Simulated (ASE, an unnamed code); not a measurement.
**Localised basis functions on LiCN (Pnma) (72 atoms)**

Wanted: errors and times of a linear-scaling basis for LiCN (Pnma) (72 atoms). A setting counts as converged where the r.m.s. difference of forces stays under 1 % of the r.m.s. force.

Program: the unnamed code. Level of theory: Kohn-Sham DFT, PBE, PAW (set soft_2), plane waves. Results are calculated unless marked as measured.

Most raw output is cut from this account.

**1. The starting structure**

The cell holds 72 atoms: 24 Li, 24 C and 24 N. Cell: a = 8.730 Å, b = 11.190 Å, c = 13.040 Å, α = 90.0°, β = 90.0°, γ = 90.0°. It derives from LiCN (Pnma), repeated 1×3×2. LiCN, space group Pnma, structure from the Crystallography Open Database, 1 x 3 x 2 conventional cells; every coordinate displaced by a Gaussian of 0.06 Å.

**2. Plane-wave single point**

The first run fixes the reference, at a cutoff of 420 eV.

input.yaml

```yaml
crystal:
  lattice:
    - [8.73, 0.0, 0.0]
    - [0.0, 11.19, 0.0]
    - [0.0, 0.0, 13.04]
  atoms:
    - { symbol: Li, position: [0.3761, 0.08923, 0.23643] }
    - { symbol: Li, position: [0.12967, 0.24975, 0.48103] }
    - { symbol: Li, position: [0.64617, 0.24452, 0.26516] }
    - { symbol: Li, position: [0.8711, 0.08413, 0.01852] }
    [... 62 atom lines left out ...]
    - { symbol: C, position: [0.81661, 0.91922, 0.86855] }
    - { symbol: C, position: [0.69787, 0.75516, 0.62358] }
    - { symbol: "N", position: [0.09626, 0.75454, 0.57084] }
    - { symbol: "N", position: [0.40197, 0.92532, 0.8203] }
    - { symbol: "N", position: [0.91203, 0.92294, 0.93215] }
    - { symbol: "N", position: [0.59733, 0.74874, 0.68488] }
kpoints:
  mp_grid: { grid: [2, 1, 1] }
hamiltonian:
  xc: pbe
scf:
  occupations: { method: fermi_dirac, width: 0.025 }
output:
  forces: true
  stress: true
  populations: true
  dos:
    method: { smearing: { sigma: 0.08 } }
    de: 0.1
    projected: { site_lists: { C: [C], Li: [Li], "N": ["N"] } }
  eigenvalues: true
  write_density: true
  write_potential: true
  volumetric_format: npy
  elf: true
```

Launch:

```
> dft run input.yaml --threads 4 --pin off --max-ram 8192MiB --backend cpu --events-out ev --progress --plain --runs-dir out
```

The job ended after 28 s (4 threads of Arm Neoverse V1, shared host; peak memory 2.9 GiB).

Numbers from this run:

* free energy: -20160.0289 eV
* free energy per atom: -280.0004 eV/atom
* SCF cycles: 10
* pressure: 6.142 GPa
* r.m.s. force component: 5.815 eV/Å
* longest force: 40.33 eV/Å
* Fermi energy: 0.324 eV
* gap (highest filled to lowest empty level): 5.184 eV
* spilling of the projection: 0.01008

The r.m.s. force component of 5.8 eV/Å sets the scale for the differences below.

**3. Support functions low**

The cell is solved in localised support functions. The level low gives here a grid of 48×54×72 points and a radius of 3.90 Å.

This step: Kohn-Sham DFT, PBE, PAW (set soft_2), localised support functions (low) (unnamed code).

input.yaml, the sections that differ from step 2:

```yaml
scf:
  occupations: { method: fermi_dirac, width: 0.025 }
  eigensolver: { kind: { support_functions: { accuracy: low } } }
  max_iter: 150
output:
  forces: true
  eigenvalues: true
# crystal, kpoints, hamiltonian: as in step 2
```

It took 2.2 min on 4 threads; peak memory 2.9 GiB.

The program notes that the band table was not solved further than the SCF left it and it switched symmetry off.

Keys that differ from the reference: support_functions.accuracy = "low" and scf.max_iter = 150.

Forces differ from the reference by 13 meV/Å r.m.s., 0.23 % of their size, well within a tolerance of 1 %; the energy by -3.5 meV/atom. It took 2.2 min and 13 cycles; the reference's time can't be set against it, since the two runs asked for unlike analyses.

**4. Support functions medium**

The level medium is asked for. Here it resolves to the same grid and radius as in the run with support functions low, so the basis is not new.

This step: Kohn-Sham DFT, PBE, PAW (set soft_2), localised support functions (medium) (unnamed code).

input.yaml, the sections that differ from step 3:

```yaml
scf:
  occupations: { method: fermi_dirac, width: 0.025 }
  eigensolver: { kind: { support_functions: { accuracy: medium } } }
  max_iter: 150
# crystal, kpoints, hamiltonian, output: as in step 3
```

The job ended after 2.4 min (4 threads; peak memory 2.9 GiB; 9.1 min of CPU time).

Keys that differ from the reference: support_functions.accuracy = "medium" and scf.max_iter = 150.

Forces differ from the reference by 13 meV/Å r.m.s., 0.23 % of their size, well within a tolerance of 1 %; the energy by -3.5 meV/atom. It took 2.4 min and 15 cycles; the reference's time can't be set against it, since the two runs asked for unlike analyses.

**5. Support functions high**

With localised support functions most steps grow linearly with size, though the diagonalisation grows faster unless the density matrix is cut; this run measures error and cost at this size. The level high gives here a grid of 54×72×90 points and a radius of 4.67 Å.

This step: Kohn-Sham DFT, PBE, PAW (set soft_2), localised support functions (high) (unnamed code).

input.yaml, the sections that differ from step 4:

```yaml
scf:
  occupations: { method: fermi_dirac, width: 0.025 }
  eigensolver: { kind: { support_functions: { accuracy: high } } }
  max_iter: 150
# crystal, kpoints, hamiltonian, output: as in step 4
```

It took 7.4 min on 4 threads; peak memory 5.4 GiB.

Keys that differ from the reference: support_functions.accuracy = "high" and scf.max_iter = 150.

Forces differ from the reference by 14 meV/Å r.m.s., 0.25 % of their size, well within a tolerance of 1 %; the energy by -3.4 meV/atom. It took 7.4 min and 19 cycles; the reference's time can't be set against it, since the two runs asked for unlike analyses.

**6. Support functions medium, radius 3.32 Å**

The radius confines each support function; a larger one gives more freedom and more work per atom.

This step: Kohn-Sham DFT, PBE, PAW (set soft_2), localised support functions (medium) (unnamed code).

input.yaml, the sections that differ from step 5:

```yaml
scf:
  occupations: { method: fermi_dirac, width: 0.025 }
  eigensolver: { kind: { support_functions: { accuracy: medium, radius: 3.32 } } }
  max_iter: 150
# crystal, kpoints, hamiltonian, output: as in step 5
```

Run time: 1.9 s. Hardware: 4 threads; peak memory 0.26 GiB.

The program refuses radii under 3.71 Å for these atoms at this level.

**7. Support functions medium, radius 3.79 Å**

input.yaml, the sections that differ from step 6:

```yaml
scf:
  occupations: { method: fermi_dirac, width: 0.025 }
  eigensolver: { kind: { support_functions: { accuracy: medium, radius: 3.79 } } }
  max_iter: 150
# crystal, kpoints, hamiltonian, output: as in step 6
```

The job ended after 2.2 min (4 threads; peak memory 2.8 GiB; 8.6 min of CPU time).

Keys that differ from the reference: support_functions.accuracy = "medium", support_functions.radius = 3.79 and scf.max_iter = 150.

Forces differ from the reference by 13 meV/Å r.m.s., 0.23 % of their size, well within a tolerance of 1 %; the energy by -3.5 meV/atom. It took 2.2 min and 15 cycles; the reference's time can't be set against it, since the two runs asked for unlike analyses.

**8. Support functions medium, radius 4.06 Å**

input.yaml, the sections that differ from step 7:

```yaml
scf:
  occupations: { method: fermi_dirac, width: 0.025 }
  eigensolver: { kind: { support_functions: { accuracy: medium, radius: 4.06 } } }
  max_iter: 150
# crystal, kpoints, hamiltonian, output: as in step 7
```

Elapsed: 2.5 min, on 4 threads; peak memory 3 GiB.

Keys that differ from the reference: support_functions.accuracy = "medium", support_functions.radius = 4.06 and scf.max_iter = 150.

Forces differ from the reference by 13 meV/Å r.m.s., 0.23 % of their size, well within a tolerance of 1 %; the energy by -3.5 meV/atom. It took 2.5 min and 15 cycles; the reference's time can't be set against it, since the two runs asked for unlike analyses.

**9. All settings compared**

Each row is set against the plane-wave reference (Kohn-Sham DFT, PBE, PAW (set soft_2), plane waves; r.m.s. force component 5.81 eV/Å). Energies are set beside the reference only for runs with its functional, potentials and electron count. Times are for 4 threads of Arm Neoverse V1, shared host. The reference's time includes the DOS, ELF, the stress and grids, which some other runs skip.

```csv
run,"Δ force, r.m.s. (meV/Å)",share of r.m.s. force (%),Δ energy (meV/atom),Δ gap (eV),cycles,time,host memory (GiB)
reference,-,-,-,-,10,28 s,2.9
support functions low,13.3,0.229,-3.48,3.0e-4,13,2.2 min,2.9
support functions medium,13.3,0.229,-3.48,-5.0e-4,15,2.4 min,2.9
support functions high,14.4,0.247,-3.42,-7.0e-4,19,7.4 min,5.4
"support functions medium, radius 3.79 Å",13.3,0.229,-3.48,-5.0e-4,15,2.2 min,2.8
"support functions medium, radius 4.06 Å",13.3,0.229,-3.48,-4.0e-4,15,2.5 min,3.0
```

**10. What the reference run shows**

The comparisons rest on this run, so its electronic structure is set out here.

Length of the force by element:

```
element  coordination  atoms  mean length of the force (eV/Å)  spread  least   most
      C           all     24                             7.80    9.60  0.321   40.3
     Li           all     24                            0.383   0.187  0.110  0.718
      N           all     24                             7.84    9.47  0.246   39.8
```

Löwdin charges by element (they lack the spilled electrons, 0.040 e an atom on average):

```csv
element,coordination,atoms,mean charge (e),spread,least,most
C,all,24,-0.143,0.0107,-0.162,-0.109
Li,all,24,0.682,0.0047,0.668,0.690
N,all,24,-0.418,0.0248,-0.456,-0.351
```

States in the cell by windows of 1 eV, zero at the Fermi level; the larger projections on atomic orbitals stand beside the total:

```
from (eV)  to (eV)  total   N p   C p  C s  N s
      -18      -17   20.0   1.7   3.2  4.8  9.6
      -17       -8    0.0   0.0   0.0  0.0  0.0
       -8       -7   10.9   5.7   0.3  1.9  2.1
       -7       -6   30.5  15.7   1.8  5.1  6.6
       -6       -5   23.2  13.1   6.6  1.2  1.7
       -5       -4   64.1  37.5  23.5  0.9  0.4
       -4       -3   48.3  16.2  19.2  8.5  0.7
       -3       -2   15.0   2.7   6.2  4.4  0.4
       -2        2    0.0   0.0   0.0  0.0  0.0
        2        3    8.0   2.5   4.5  0.0  0.1
        3        4   41.7  12.7  22.7  0.1  0.3
        4        5   31.1   9.5  17.0  0.1  0.1
```

The curve was stored every 0.10 eV, coarse against its broadening of 0.08 eV, so these counts are rough.

Between -26 and -18 eV lie 28 more states.

The stored curve holds about 240 of the 288 electrons; the rest, give or take the few that broadening carries across the Fermi level, lie in deeper levels below its range.

The levels nearest the highest filled one (over half full), pooled over k-points and spins:

| level less the highest filled one (eV) | occupation |
| --- | --- |
| -0.251 | 2 |
| -0.241 | 2 |
| -0.232 | 2 |
| -0.220 | 2 |
| -0.0189 | 2 |
| 0 | 2 |
| 5.18 | 0 |
| 5.29 | 0 |
| 5.33 | 0 |
| 5.36 | 0 |
| 5.38 | 0 |
| 5.44 | 0 |

ELF in the ac plane at fractional y = 0.078, with atoms of Li and C and N within 0.2 Å of it. It is the smooth field of the valence electrons, not physical close to the nuclei.

Values in units of 1e-1, 13 rows by 16 columns, each cell a mean:
```
0.9 2.0 1.4 0.4 0.1 0.1 0.1 0.0 0.0 0.2 0.6 0.5 0.1 1.0 1.3 0.2
0.1 0.0 0.1 0.1 0.2 0.2 0.1 0.1 0.0 0.0 0.0 0.1 0.2 0.2 0.2 0.1
0.0 0.1 0.2 0.2 0.1 1.1 1.2 0.2 1.4 3.0 2.3 0.6 0.1 0.1 0.1 0.0
1.0 3.0 6.2 7.4 3.1 5.9 6.7 2.2 8.4 7.4 7.2 5.4 2.2 0.6 0.1 0.1
5.7 6.9 6.0 6.3 9.4 5.9 0.6 3.5 7.3 6.2 6.8 5.4 7.3 5.2 0.5 2.6
8.7 5.1 7.3 6.1 6.0 4.4 0.5 0.5 3.0 5.7 7.1 8.6 8.1 3.8 2.2 4.9
5.3 6.5 4.9 2.2 0.7 0.2 0.0 0.0 0.3 1.9 4.1 4.4 1.0 5.0 6.0 0.9
0.1 0.2 0.2 0.1 0.1 0.2 0.1 0.1 0.0 0.0 0.0 0.1 0.2 0.2 0.2 0.1
0.0 0.0 0.0 0.1 0.2 0.2 0.2 0.2 0.1 0.2 0.2 0.1 0.2 0.2 0.1 0.1
0.1 0.8 2.3 2.9 0.6 4.2 5.8 0.9 5.1 6.8 5.5 2.4 0.5 0.1 0.0 0.0
3.0 4.8 6.6 8.7 8.0 3.9 2.5 4.0 8.5 5.1 7.2 6.4 4.7 2.4 0.2 0.9
7.9 5.8 7.1 5.0 8.5 7.5 1.0 1.9 5.4 7.0 5.9 5.9 9.1 5.2 0.5 5.0
8.4 7.6 6.9 4.9 2.9 1.6 0.2 0.1 1.4 4.4 7.8 8.7 4.1 5.3 6.8 2.4
```
Columns run along a (8.7 Å), rows up along c (13.0 Å). Atoms in or near the plane, at fractional coordinates: Li at (0.38, 0.24), Li at (0.87, 0.02), C at (0.19, 0.13), C at (0.68, 0.11), N at (0.09, 0.08), N at (0.59, 0.18), Li at (0.37, 0.73), Li at (0.87, 0.52), C at (0.19, 0.63), C at (0.69, 0.61), N at (0.09, 0.57), N at (0.60, 0.68).

Valence density in the ac plane at fractional y = 0.078, with atoms of Li and C and N within 0.2 Å of it. It is the smooth field of the valence electrons, not physical close to the nuclei.

Values in e/Å³, 13 rows by 16 columns, each cell a mean:
```
0.0 0.0 0.0 0.0 0.0 0.0 0.0 0.0 0.0 0.0 0.0 0.0 0.0 0.2 0.2 0.0
0.0 0.0 0.0 0.0 0.0 0.0 0.0 0.0 0.0 0.0 0.0 0.0 0.0 0.0 0.0 0.0
0.0 0.0 0.0 0.0 0.0 0.2 0.2 0.0 0.0 0.1 0.1 0.0 0.0 0.0 0.0 0.0
0.0 0.0 0.1 0.2 0.2 2.4 2.9 0.2 0.8 2.0 1.3 0.3 0.1 0.0 0.0 0.0
0.3 1.0 1.6 1.6 0.7 0.1 0.0 0.1 0.7 2.2 2.6 1.3 0.5 0.1 0.0 0.1
1.5 3.2 2.4 0.8 0.2 0.1 0.0 0.0 0.1 0.2 0.7 1.1 0.5 0.6 0.7 0.2
0.2 0.4 0.2 0.1 0.0 0.0 0.0 0.0 0.0 0.0 0.0 0.1 0.1 1.8 2.6 0.1
0.0 0.0 0.0 0.0 0.0 0.0 0.0 0.0 0.0 0.0 0.0 0.0 0.0 0.0 0.0 0.0
0.0 0.0 0.0 0.0 0.0 0.0 0.0 0.0 0.0 0.0 0.0 0.0 0.0 0.0 0.0 0.0
0.0 0.0 0.0 0.0 0.0 1.3 2.5 0.2 0.3 0.5 0.3 0.1 0.0 0.0 0.0 0.0
0.1 0.2 0.5 0.8 0.4 0.5 0.8 0.2 1.4 3.2 2.2 0.7 0.2 0.0 0.0 0.0
1.0 2.5 2.6 1.4 0.6 0.1 0.0 0.0 0.2 0.8 1.6 1.6 0.7 0.1 0.0 0.1
0.8 1.6 0.9 0.3 0.1 0.0 0.0 0.0 0.0 0.1 0.2 0.3 0.2 2.1 3.0 0.2
```
Columns run along a (8.7 Å), rows up along c (13.0 Å). Atoms in or near the plane, at fractional coordinates: Li at (0.38, 0.24), Li at (0.87, 0.02), C at (0.19, 0.13), C at (0.68, 0.11), N at (0.09, 0.08), N at (0.59, 0.18), Li at (0.37, 0.73), Li at (0.87, 0.52), C at (0.19, 0.63), C at (0.69, 0.61), N at (0.09, 0.57), N at (0.60, 0.68).

Mean Löwdin charges: C -0.14, Li +0.68, N -0.42 e (they miss 1.0 % of the electrons, so they add up to more than the cell's charge). The largest share in the top eV of filled states is C p (43 % of the projected weight), and in the lowest eV of empty states C p (63 % of the projected weight).

**11. Local order**

These statistics describe the geometry on which the runs were made.

Density 1.03 g/cm³, 17.69 Å³ an atom.

Pair distribution functions g(r), in bins of 0.2 Å:

| r (Å) | total | C-C | C-Li | C-N | Li-Li | Li-N | N-N |
| --- | --- | --- | --- | --- | --- | --- | --- |
| 0.90 | 0.21 | 0.00 | 0.00 | 0.93 | 0.00 | 0.00 | 0.00 |
| 1.10 | 2.79 | 0.00 | 0.00 | 12.54 | 0.00 | 0.00 | 0.00 |
| 1.30 | 0.65 | 0.00 | 0.00 | 2.93 | 0.00 | 0.00 | 0.00 |
| 1.50 | 0.00 | 0.00 | 0.00 | 0.00 | 0.00 | 0.00 | 0.00 |
| 1.70 | 0.00 | 0.00 | 0.00 | 0.00 | 0.00 | 0.00 | 0.00 |
| 1.90 | 0.26 | 0.00 | 0.23 | 0.00 | 0.00 | 0.93 | 0.00 |
| 2.10 | 2.88 | 0.00 | 4.02 | 0.00 | 0.00 | 8.93 | 0.00 |
| 2.30 | 0.99 | 0.00 | 0.52 | 0.00 | 0.00 | 3.96 | 0.00 |
| 2.50 | 0.15 | 0.00 | 0.68 | 0.00 | 0.00 | 0.00 | 0.00 |
| 2.70 | 1.04 | 0.00 | 4.43 | 0.00 | 0.47 | 0.00 | 0.00 |
| 2.90 | 0.67 | 0.00 | 0.76 | 0.00 | 3.92 | 0.00 | 0.61 |
| 3.10 | 0.94 | 0.00 | 1.69 | 0.00 | 0.55 | 0.45 | 3.63 |
| 3.30 | 0.45 | 0.00 | 0.34 | 0.08 | 0.00 | 1.54 | 0.16 |
| 3.50 | 0.55 | 0.28 | 0.00 | 1.98 | 0.28 | 0.00 | 0.42 |
| 3.70 | 1.42 | 2.54 | 0.00 | 3.05 | 2.29 | 0.00 | 1.92 |
| 3.90 | 1.27 | 5.12 | 0.00 | 2.59 | 0.47 | 0.00 | 0.71 |
| 4.10 | 0.87 | 0.64 | 0.51 | 2.49 | 0.20 | 0.51 | 0.00 |
| 4.30 | 1.27 | 1.50 | 1.48 | 0.00 | 3.60 | 1.69 | 0.00 |
| 4.50 | 0.77 | 0.71 | 1.29 | 0.04 | 0.71 | 0.13 | 2.55 |
| 4.70 | 0.88 | 0.08 | 1.24 | 0.98 | 0.00 | 0.04 | 3.31 |
| 4.90 | 1.39 | 1.38 | 2.09 | 1.68 | 0.00 | 1.75 | 0.08 |
| 5.10 | 1.42 | 1.77 | 1.06 | 2.12 | 0.60 | 1.90 | 0.26 |
| 5.30 | 0.68 | 0.13 | 0.56 | 1.01 | 0.96 | 0.48 | 0.94 |
| 5.50 | 0.52 | 0.17 | 1.16 | 0.03 | 0.17 | 0.83 | 0.30 |
| 5.70 | 1.24 | 1.67 | 1.06 | 0.29 | 1.08 | 2.73 | 0.21 |
| 5.90 | 0.88 | 0.72 | 1.06 | 0.31 | 0.45 | 1.03 | 1.92 |
| 6.10 | 0.65 | 0.00 | 0.59 | 0.02 | 0.72 | 1.35 | 1.23 |
| 6.30 | 0.83 | 0.22 | 0.86 | 0.85 | 0.92 | 1.29 | 0.27 |

Bonds by pair of elements; cutoffs follow the first minimum of g(r), held within bounds set by covalent radii, and pairs that aren't listed don't count as bonded:

| pair A-B | cutoff (Å) | bonds | mean length (Å) | spread (Å) | shortest (Å) | B about A | A about B |
| --- | --- | --- | --- | --- | --- | --- | --- |
| C-N | 1.62 | 24 | 1.14 | 0.067 | 0.978 | 1 | 1 |
| Li-N | 2.65 | 72 | 2.15 | 0.1 | 1.88 | 3 | 3 |

How many atoms have how many bonded neighbours:

| element | mean | 1 | 3 | 4 |
| --- | --- | --- | --- | --- |
| C | 1 | 24 | 0 | 0 |
| Li | 3 | 0 | 24 | 0 |
| N | 4 | 0 | 0 | 24 |

First main peaks of g(r), for some of the pairs, lie near 3.84 Å (C-C), 1.13 Å (C-N), 2.93 Å (Li-Li), 2.13 Å (Li-N) and 3.11 Å (N-N). By these cutoffs all C atoms have 1, all Li atoms have 3 and all N atoms have 4 bonded neighbours.

A closer look about C66, which bears the longest force: 17 atoms, nearest first, numbered in the order of the input, with positions taken from that point.

```
atom      x      y      z  distance (Å)  bonds  Löwdin charge (e)      Fx     Fy  Fz (eV/Å)
 C66   0.00   0.00   0.00          0.00      1              -0.15  -31.72  -2.46      24.79
 N70   0.77   0.06  -0.60          0.98      4              -0.35   31.51   2.07     -24.18
Li62  -1.60  -0.03   1.60          2.26      3               0.68    0.22   0.06      -0.27
Li13   0.47   1.77  -1.72          2.51      3               0.67    0.24  -0.01      -0.03
Li61   0.53  -2.02  -1.68          2.69      3               0.68    0.19   0.45      -0.12
Li63   2.80  -0.01  -1.24          3.06      3               0.68   -0.44  -0.06      -0.27
 N71  -3.50   0.03   0.86          3.61      4              -0.43   -0.10  -0.17      -0.15
 C18  -0.09   3.62   0.09          3.62      1              -0.15  -19.53   0.71      12.88
 N22   0.78   3.59  -0.47          3.70      4              -0.37   19.80  -0.32     -13.04
 C65  -1.07  -1.89  -3.00          3.70      1              -0.13   -0.85  -0.01      -1.00
 C17  -1.10   1.75  -3.10          3.72      1              -0.15    4.13  -0.03       3.28
 C42  -0.06  -3.76   0.15          3.77      1              -0.13   -4.88  -0.24       5.21
 N57  -1.90  -1.90   2.70          3.82      4              -0.41   -5.67   0.39      -5.51
 N24   2.46   1.73  -2.37          3.83      4              -0.44    2.83   0.90      -3.51
 N46   0.69  -3.73  -0.68          3.86      4              -0.42    5.13  -0.25      -5.02
  N9  -1.98   1.88   2.76          3.88      4              -0.41   -2.78  -0.29      -2.07
 N72   2.48  -1.92  -2.36          3.92      4              -0.43    0.95   0.05      -0.87
```

The column of bonds counts only the pairs C-N within 1.62 Å, Li-N within 2.65 Å; other neighbours, such as metal atoms beside each other in a compound, aren't counted, and periodic images can show an atom twice.

**12. Results**

```
free energy per atom                             : -280.0004 eV/atom
density                                          : 1.031 g/cm³
pressure                                         : 6.142 GPa
r.m.s. force component                           : 5.815 eV/Å
gap (highest filled to lowest empty level) : 5.184 eV
wall time of the 6 DFT runs                      : 17 min
```

**Reading.** Against plane waves at 420 eV, the forces differ by 13 meV/Å (0.23 %) with support functions medium. At 72 atoms the fastest of the runs at a preset level, support functions low, takes roughly 4.6 times the time of plane waves (whose run also made extra analyses, so the like-for-like ratio is larger), in 13 SCF cycles against 10. Differences between support functions and plane waves include what basis error the plane-wave run still has. The force difference hardly changes among these support-function runs, which points to the basis of the plane-wave reference as its main source. As the radius goes from 3.79 to 4.06 Å, the force difference goes from 13 to 13 meV/Å, and the time from 2.2 min to 2.5 min.

Between filled and empty levels lie 5.18 eV on the run's k-points; the mesh holds the band edges only if they fold onto it, so the gap at this level can be narrower or closed, while semilocal functionals tend to narrow gaps against experiment. By these cutoffs all C atoms have 1, all Li atoms have 3 and all N atoms have 4 bonded neighbours.

What to keep in mind: The geometry starts from published positions, was displaced at random and isn't relaxed at this level: its force components are 5.8 eV/Å r.m.s. The stress is far from hydrostatic: its diagonal is 10.9, 0.3, 7.2 GPa, compression counted positive. The published positions, changed by the recipe (random displacements or longer bonds to H), lie far from the minimum at this level of theory. The pressure of 6.1 GPa belongs to a cell and atoms that aren't relaxed at this level.

[Logs are printed without paths, hosts, clocks, repeated set-up lines and the standing remarks that a program may print on its own settings, such as how far it seeks lower states.]

[Hosts, paths, dates, database ids (printed as entryN), source tags and the programs' standing remarks are cut or masked in the printed files.]
